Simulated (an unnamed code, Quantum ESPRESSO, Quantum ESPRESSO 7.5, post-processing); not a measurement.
# Rh(111), 5 layers: capacitance across a vacuum gap

Wanted: the capacitance of Rh(111), 5 layers by the effective screening medium.

Calculated with Quantum ESPRESSO 7.5; plane-wave DFT, PBE, GBRV ultrasoft pseudopotentials (geometry by the unnamed code with PAW datasets; geometry under PBE).

**Measured values to reproduce.**

“Anisotropic work function of elemental crystals” (2019, arxiv:1902.07811) quotes from earlier work for Rh (clean (111) face): work function (clean (111) face) 5.46 eV.

Most raw output is cut from this account.

**1. Starting point**

The cell holds 5 atoms: 5 Rh. Its edges and angles: a = 2.687 Å, b = 2.687 Å, c = 23.776 Å, α = 90.0°, β = 90.0°, γ = 60.0°. It derives from Rh. Vacuum lies along c.

**2. Relaxation with the unnamed code**

The geometry comes first, from a plane-wave PAW code, so that the later runs on this slab share one structure.

Input file input.yaml:

```yaml
crystal:
  lattice:
    - [2.6870057685, 0.0, 0.0]
    - [1.3435028843, 2.3270152556, 0.0]
    - [0.0, 0.0, 23.7757240917]
  atoms:
    - { symbol: Rh, position: [0.6666666667, 0.6666666667, 0.315447806] }
    - { symbol: Rh, position: [0.0, 0.0, 0.407723903] }
    - { symbol: Rh, position: [0.3333333333, 0.3333333333, 0.5] }
    - { symbol: Rh, position: [0.6666666667, 0.6666666667, 0.592276097] }
    - { symbol: Rh, position: [0.0, 0.0, 0.684552194] }
kpoints:
  mp_grid: { grid: [12, 12, 1] }
hamiltonian:
  xc: pbe
scf:
  occupations: { method: fermi_dirac, width: 0.1 }
  convergence: { dr2_threshold: 1.0e-08 }
efield:
  axis: 3
  dipole_correction: true
  ramp_position: 0.97
  ramp_width: 0.04
relax:
  f_tol: 0.01
  constraints: [{ sites: [0, 1, 2] }]
output:
  write_potential: true
  write_density: true
  volumetric_format: npy
```

Run with:

```bash
dft run input.yaml --threads 4 --pin off --max-ram 8192MiB --backend cpu --events-out ev --progress --plain --runs-dir out
```

Wall time 9.3 s (4 threads of Arm Neoverse V2, shared host); peak memory 0.45 GiB; 35 s of CPU time.

Step by step:

```csv
step,energy less that of the first step (eV),largest force component (eV/Å)
1,0.0000,0.2238
2,-0.0022,0.0571
3,-0.0025,0.0011
```

Forces are held to the 6 operations that the run works with; a distortion that breaks them can't arise in this run.

The atoms that moved most (Å):

| atom | dx | dy | dz | length |
| --- | --- | --- | --- | --- |
| Rh4 | 0.000 | 0.000 | 0.026 | 0.026 |
| Rh5 | 0.000 | 0.000 | 0.016 | 0.016 |

 Held were the atoms numbered 1, 2 and 3; the forces quoted are those on the free ones.

Numbers from this step:

```
free energy                     : -32012.9630 eV
energy at zero smearing         : -32012.8355 eV
smearing term TS                : 0.2549 eV
Fermi energy                    : 7.586 eV
symmetry operations             : 6
work function of the upper face : 5.164 eV
work function of the lower face : 5.157 eV
dipole along the normal         : -2.28e-4 e·Å
```

**3. Self-consistent run: charge -0.0188 e**

ESM with bc3 puts vacuum below and a metal electrode at the cell's upper end, z = c/2, which holds the counter charge and sets the zero of potential. tot_charge counts missing electrons, so a negative value adds electrons. The energies and forces that the log prints for charged cells are not used here.

Level of this step: plane-wave DFT, PBE, GBRV ultrasoft pseudopotentials (Quantum ESPRESSO 7.5).

Input file q0.in:

```
&control
  prefix = 'q0'
  outdir = './out'
  pseudo_dir = './pseudo'
  calculation = 'scf'
  tprnfor = .true.
/
&system
  ibrav = 0
  nat = 5
  ntyp = 1
  ecutwfc = 40
  ecutrho = 200
  occupations = 'smearing'
  smearing = 'mv'
  degauss = 0.02
  assume_isolated = 'esm'
  esm_bc = 'bc3'
  tot_charge = -0.0188
/
&electrons
  conv_thr = 1e-08
  mixing_beta = 0.4
  electron_maxstep = 120
  mixing_mode = 'local-TF'
/
ATOMIC_SPECIES
  Rh  102.9055  rh_pbe_v1.4.uspp.F.UPF
CELL_PARAMETERS angstrom
  2.68700576847903 -0.00000000002887 0.00000000000000
  1.34350288426451 2.32701525560373 0.00000000000000
  0.00000000000000 0.00000000000000 23.77572409170000
ATOMIC_POSITIONS crystal
  Rh  0.666666666667 0.666666666667 -0.121807153300
  Rh  0.000000000000 0.000000000000 -0.029531056300
  Rh  0.333333333333 0.333333333333 0.062745040700
  Rh  0.666666666667 0.666666666667 0.156102988297
  Rh  -0.000000000000 0.000000000000 0.247986275687
K_POINTS automatic
  12 12 1 0 0 0
```

Run with:

```bash
OMP_NUM_THREADS=1 mpirun -n 4 pw.x -nk 4 -in q0.in > q0.out
```

This step gave:

| Item | Value |
| --- | --- |
| Fermi energy | -2.850 eV |
| vacuum line at the lower end of the cell, over the Fermi level | 5.168 eV |
| slope of the potential above | -0.5440 eV/Å |
| vacuum line at the upper end of the cell, over the Fermi level | 2.851 eV |

The potential energy, planar mean oscillates, so the rows of the table below give means over windows of 2.2 Å about each position, cut where the curve ends. Its maxima inside the range that stand out by 2 % of the span (Å: eV): -1.8: -0.659, 0.4: -0.887, 2.6: -0.630, 4.8: -0.716, 8.2: 4.67. Its minima: -2.9: -18.9, -0.7: -19.1, 1.5: -19.1, 3.7: -19.1, 5.9: -18.8.

Electrostatic potential energy of an electron; zero at the Fermi level. The potential energy, planar mean by z; means over each step:

```csv
z (Å),"potential energy, planar mean (eV)"
-10.79,5.17
-8.59,5.17
-6.39,5.15
-4.19,-0.479
-1.99,-9.82
0.21,-10.0
2.41,-9.76
4.61,-9.96
6.81,-4.53
9.01,4.34
11.21,3.36
```

The run needed 46 iterations to bring the estimated error under 1e-08 Ry.

Inside the slab this potential holds the local part of the pseudopotentials, which can be repulsive at the nuclei; only its value in the vacuum has a meaning of its own.

Gauss's law asks for a slope of 180.95 q/A = -0.544 eV/Å in the gap; the run gives -0.544.

**4. Ground state: charge -0.0094 e**

The charge is stepped; where the run before has converged, its density is the start.

q1.in, as its differences from the input of step 3:

```diff
@@ -1,3 +1,3 @@
 &control
-  prefix = 'q0'
+  prefix = 'q1'
   outdir = './out'
@@ -18,3 +18,3 @@
   esm_bc = 'bc3'
-  tot_charge = -0.0188
+  tot_charge = -0.0094
 /
@@ -25,2 +25,3 @@
   mixing_mode = 'local-TF'
+  startingpot = 'file'
 /
```

Run with:

```bash
cp -r out/q0.save out/q1.save
OMP_NUM_THREADS=1 mpirun -n 4 pw.x -nk 4 -in q1.in > q1.out
```

Numbers from this step:

| Quantity | Value |
| --- | --- |
| Fermi energy | -4.003 eV |
| vacuum line at the lower end of the cell, over the Fermi level | 5.162 eV |
| slope of the potential above | -0.2720 eV/Å |
| vacuum line at the upper end of the cell, over the Fermi level | 4.004 eV |

The electrode's potential over the Fermi level goes from 2.851 to 4.004 eV, the far face's from 5.168 to 5.162 eV.

**5. Self-consistent run**

q2.in, as its differences from the input of step 4:

```diff
@@ -1,3 +1,3 @@
 &control
-  prefix = 'q1'
+  prefix = 'q2'
   outdir = './out'
@@ -18,3 +18,3 @@
   esm_bc = 'bc3'
-  tot_charge = -0.0094
+  tot_charge = 0.0
 /
```

Run with:

```bash
cp -r out/q1.save out/q2.save
OMP_NUM_THREADS=1 mpirun -n 4 pw.x -nk 4 -in q2.in > q2.out
```

This step gave:

| Quantity | Value |
| --- | --- |
| Fermi energy | -5.173 eV |
| vacuum line at the lower end of the cell, over the Fermi level | 5.165 eV |
| slope of the potential above | 1.37e-4 eV/Å |
| vacuum line at the upper end of the cell, over the Fermi level | 5.173 eV |

The run needed 27 iterations to bring the estimated error under 1e-08 Ry.

The electrode's potential over the Fermi level goes from 4.004 to 5.173 eV, the far face's from 5.162 to 5.165 eV.

**6. SCF with pw.x: charge 0.0094 e**

q3.in, as its differences from the input of step 5:

```diff
@@ -1,3 +1,3 @@
 &control
-  prefix = 'q2'
+  prefix = 'q3'
   outdir = './out'
@@ -18,3 +18,3 @@
   esm_bc = 'bc3'
-  tot_charge = 0.0
+  tot_charge = 0.0094
 /
```

Run with:

```bash
cp -r out/q2.save out/q3.save
OMP_NUM_THREADS=1 mpirun -n 4 pw.x -nk 4 -in q3.in > q3.out
```

Numbers from this step:

```
Fermi energy                                                   : -6.358 eV
vacuum line at the lower end of the cell, over the Fermi level : 5.162 eV
slope of the potential above                                   : 0.2723 eV/Å
vacuum line at the upper end of the cell, over the Fermi level : 6.358 eV
```

The electrode's potential over the Fermi level goes from 5.173 to 6.358 eV, the far face's from 5.165 to 5.162 eV.

**7. SCF with pw.x: charge 0.0188 e**

q4.in, as its differences from the input of step 6:

```diff
@@ -1,3 +1,3 @@
 &control
-  prefix = 'q3'
+  prefix = 'q4'
   outdir = './out'
@@ -18,3 +18,3 @@
   esm_bc = 'bc3'
-  tot_charge = 0.0094
+  tot_charge = 0.0188
 /
```

Run with:

```bash
cp -r out/q3.save out/q4.save
OMP_NUM_THREADS=1 mpirun -n 4 pw.x -nk 4 -in q4.in > q4.out
```

Numbers from this step:

| Property | Result |
| --- | --- |
| Fermi energy | -7.555 eV |
| vacuum line at the lower end of the cell, over the Fermi level | 5.160 eV |
| slope of the potential above | 0.5445 eV/Å |
| vacuum line at the upper end of the cell, over the Fermi level | 7.554 eV |

The electrode's potential over the Fermi level goes from 6.358 to 7.554 eV, the far face's from 5.162 to 5.160 eV.

**8. SCF with pw.x: charge 0.0375 e**

q5.in, as its differences from the input of step 7:

```diff
@@ -1,3 +1,3 @@
 &control
-  prefix = 'q4'
+  prefix = 'q5'
   outdir = './out'
@@ -18,3 +18,3 @@
   esm_bc = 'bc3'
-  tot_charge = 0.0188
+  tot_charge = 0.0375
 /
```

Run with:

```bash
cp -r out/q4.save out/q5.save
OMP_NUM_THREADS=1 mpirun -n 4 pw.x -nk 4 -in q5.in > q5.out
```

Read from the output:

| Item | Value |
| --- | --- |
| Fermi energy | -9.967 eV |
| vacuum line at the lower end of the cell, over the Fermi level | 5.174 eV |
| slope of the potential above | 1.086 eV/Å |
| vacuum line at the upper end of the cell, over the Fermi level | 9.964 eV |

The electrode's potential over the Fermi level goes from 7.554 to 9.964 eV, the far face's from 5.160 to 5.174 eV.

Gauss's law asks for a slope of 180.95 q/A = 1.085 eV/Å in the gap; the run gives 1.086.

Each curve counts from the Fermi level of its own run.

The potential energy (potential at -0.0188 e) oscillates, so the rows of the table below give means over windows of 2.2 Å about each position, cut where the curve ends. Its maxima inside the range that stand out by 2 % of the span (Å: eV): -1.8: -0.659, 0.4: -0.887, 2.6: -0.630, 4.8: -0.716, 8.2: 4.67. Its minima: -2.9: -18.9, -0.7: -19.1, 1.5: -19.1, 3.7: -19.1, 5.9: -18.8.

The runs together. Potential energy against z; means over each step:

```csv
z (Å),potential at -0.0188 e (eV),potential at -0.0094 e (eV),potential at 0 e (eV),potential at 0.0094 e (eV),potential at 0.0188 e (eV),potential at 0.0375 e (eV)
-10.79,5.17,5.16,5.16,5.16,5.16,5.17
-8.59,5.17,5.16,5.16,5.16,5.16,5.17
-6.39,5.15,5.14,5.15,5.14,5.14,5.15
-4.19,-0.479,-0.484,-0.482,-0.485,-0.487,-0.473
-1.99,-9.82,-9.83,-9.83,-9.83,-9.83,-9.82
0.21,-10.0,-10.0,-10.0,-10.0,-10.0,-10.0
2.41,-9.76,-9.76,-9.76,-9.76,-9.76,-9.76
4.61,-9.96,-9.96,-9.96,-9.96,-9.96,-9.96
6.81,-4.53,-4.51,-4.49,-4.47,-4.45,-4.39
9.01,4.34,4.72,5.12,5.53,5.95,6.81
11.21,3.36,4.26,5.17,6.10,7.04,8.94
```

**9. Potential against charge, and the capacitance**

Read from the output:

```
mean capacitance (straight-line fit) : 2.027 μF/cm²
effective gap ε₀/C                   : 4.368 Å
```

Electrode's potential less the Fermi level against charge of the slab:

```
charge of the slab (1e13 e/cm²)  electrode's potential less the Fermi level (eV)
                          -3.01                                             2.85
                          -1.50                                             4.00
                           0.00                                             5.17
                           1.50                                             6.36
                           3.01                                             7.55
                           6.00                                             9.96
```

Table of differential capacitance by charge of the slab:

```csv
charge of the slab (1e13 e/cm²),differential capacitance (μF/cm²)
-2.26,2.09
-0.75,2.06
0.75,2.03
2.26,2.01
4.50,1.99
```

**10. Ground state: constant Fermi level -5.0 eV**

GC-SCF turns the question round: the Fermi level is set (gcscf_mu, against the electrode) and the charge is found.

mu0.in, as its differences from the input of step 8:

```diff
@@ -1,3 +1,3 @@
 &control
-  prefix = 'q5'
+  prefix = 'mu0'
   outdir = './out'
@@ -18,10 +18,14 @@
   esm_bc = 'bc3'
-  tot_charge = 0.0375
+  lgcscf = .true.
+  gcscf_mu = -5.0
+  gcscf_conv_thr = 0.001
 /
 &electrons
-  conv_thr = 1e-08
-  mixing_beta = 0.4
-  electron_maxstep = 120
-  mixing_mode = 'local-TF'
-  startingpot = 'file'
+  conv_thr = 1e-09
+  mixing_beta = 0.2
+  electron_maxstep = 160
+  mixing_mode = 'TF'
+  diagonalization = 'rmm-davidson'
+  diago_rmm_conv = .false.
+  diago_full_acc = .true.
 /
```

Run with:

```bash
OMP_NUM_THREADS=1 mpirun -n 4 pw.x -nk 4 -in mu0.in > mu0.out
```

Numbers from this step:

| Item | Value |
| --- | --- |
| Fermi energy | -5.000 eV |
| charge found by GC-SCF | -0.001370 e |
| vacuum line at the lower end of the cell, over the Fermi level | 5.169 eV |
| slope of the potential above | -0.03953 eV/Å |
| vacuum line at the upper end of the cell, over the Fermi level | 5.000 eV |

The potential energy, planar mean oscillates, so the rows of the table below give means over windows of 2.2 Å about each position, cut where the curve ends. Its maxima inside the range that stand out by 2 % of the span (Å: eV): -1.8: -0.657, 0.4: -0.886, 2.6: -0.631, 4.8: -0.716. Its minima: -2.9: -18.9, -0.7: -19.1, 1.5: -19.1, 3.7: -19.1, 5.9: -18.9.

Electrostatic potential energy of an electron; zero at the Fermi level. Potential energy, planar mean against z; means over each step:

```
 z (Å)  potential energy, planar mean (eV)
-10.79                                5.17
 -8.59                                5.17
 -6.39                                5.15
 -4.19                              -0.477
 -1.99                               -9.82
  0.21                               -10.0
  2.41                               -9.76
  4.61                               -9.96
  6.81                               -4.50
  9.01                                5.06
 11.21                                5.04
```

Gauss's law asks for a slope of 180.95 q/A = -0.040 eV/Å in the gap; the run gives -0.040.

**11. Self-consistent run: constant Fermi level -6.0 eV**

mu1.in, as its differences from the input of step 10:

```diff
@@ -1,3 +1,3 @@
 &control
-  prefix = 'mu0'
+  prefix = 'mu1'
   outdir = './out'
@@ -19,3 +19,3 @@
   lgcscf = .true.
-  gcscf_mu = -5.0
+  gcscf_mu = -6.0
   gcscf_conv_thr = 0.001
```

Run with:

```bash
OMP_NUM_THREADS=1 mpirun -n 4 pw.x -nk 4 -in mu1.in > mu1.out
```

Read from the output:

* Fermi energy: -6 eV
* charge found by GC-SCF: 0.006590 e
* vacuum line at the lower end of the cell, over the Fermi level: 5.145 eV
* slope of the potential above: 0.1910 eV/Å
* vacuum line at the upper end of the cell, over the Fermi level: 6.000 eV

Gauss's law asks for a slope of 180.95 q/A = 0.191 eV/Å in the gap; the run gives 0.191.

(Part 1 of 2 ends here.)

[Logs are printed without paths, hosts, clocks, repeated set-up lines and the standing remarks that a program may print on its own settings, such as how far it seeks lower states.]

[Hosts, paths, dates, database ids (printed as entryN), source tags and the programs' standing remarks are cut or masked in the printed files.]

[Maps of the electrostatic potential energy from the unnamed code leave out the sawtooth potential of an applied field or a dipole correction, so their vacuum need not be flat; planar profiles and work functions include it.]
